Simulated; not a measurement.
# CoSi2 (Fm-3m): optical mode 4 T1u single part against strain, fitted and tested on a withheld row

The database entry behind the starting cell differs from later determinations by our own check (0.1 to 0.3 % short, probably kX units), so it need not match the best structure at ambient conditions.

System: CoSi2 (Fm-3m), 2 Si and 1 Co in the cell. From the study “CoSi2 (Fm-3m): modes against uniaxial strain along [110]”.

Method: DFT PBEsol, scalar-relativistic, plane waves, PAW; PAW set soft_1. Settings shared by all rows: cutoff 420 eV. These are harmonic frequencies at zero temperature: anharmonic shifts, linewidths and thermal expansion are left out. The runs are without spin polarisation, although the cell has an odd electron count. The PAW files were made for PBE; the program adapts parts of them to the functional of the run, but their partial waves stay those of PBE, an approximation that was not tested in this session. Only the zone centre was solved, so an instability at another wavevector cannot show here.

Optical modes are counted from below at rest and tracked from member to member by their patterns, and modes that stay within 0.3 cm⁻¹ of each other stand once; the edges not held and the atoms are relaxed in each cell; all runs use 16×16×16 k points and Methfessel-Paxton smearing of 0.2 eV.

Computed values, one withheld:

```tsv
strain (%)	optical mode 4 T1u single part (cm⁻¹)
-4	?
-3	353.54
-2	351.69
-1	348.24
0	343.22
1	336.85
2	329.37
3	320.86
4	311.31
```

Q: Choose a law, fit it, and give the withheld optical mode 4 T1u single part (strain = -4 %).

**Law.** A mode that keeps its pattern shifts smoothly with strain, linearly at first; a cubic holds the slope and its change. In symbols, ω = c0 + c1 x + c2 x² + c3 x³, x in %, with optical mode 4 T1u single part in cm⁻¹.

**Fit.** Least squares on 8 rows gives c0 = 343.223, c1 = -5.6781, c2 = -0.67189 and c3 = 0.024596.

```tsv
strain (%)	computed	fit	computed − fit
-3	353.54	353.546	-0.006
-2	351.69	351.695	-0.005
-1	348.24	348.205	0.035
0	343.22	343.223	-0.003
1	336.85	336.898	-0.048
2	329.37	329.376	-0.006
3	320.86	320.806	0.054
4	311.31	311.335	-0.025
```

At zero strain the mode shifts by -5.68 cm⁻¹, or -1.65 %, for each percent of strain.

**Prediction.** At strain = -4 % the law predicts 353.611 cm⁻¹. The computed value is 353.97 cm⁻¹, 0.359 above the prediction (0.1 % of it). The row lies beyond the fitted rows, so this is an extrapolation. The miss is 12 times the rms residual of the fit, 0.030.

Measured cost of this study's runs, whether or not they are used above (PBEsol, CoSi2, 3 atoms, cutoff 420 eV), all on 4 threads of Intel Xeon at 2.50GHz (Skylake/Cascade Lake), shared host:

| run | k-mesh | runs | wall time |
| --- | --- | --- | --- |
| cell relaxation | 14×14×14 | 1 | 13 s |
| cell relaxation | 16×16×16 | 9 | 13 to 80 s each |
| DFPT phonons | 16×16×16 | 9 | 40 s to 3.9 min each |

[Logs are printed without paths, hosts, clocks, repeated set-up lines and the standing remarks that a program may print on its own settings, such as how far it seeks lower states.]

[Hosts, paths, dates, database ids (printed as entryN), source tags and the programs' standing remarks are cut or masked in the printed files.]
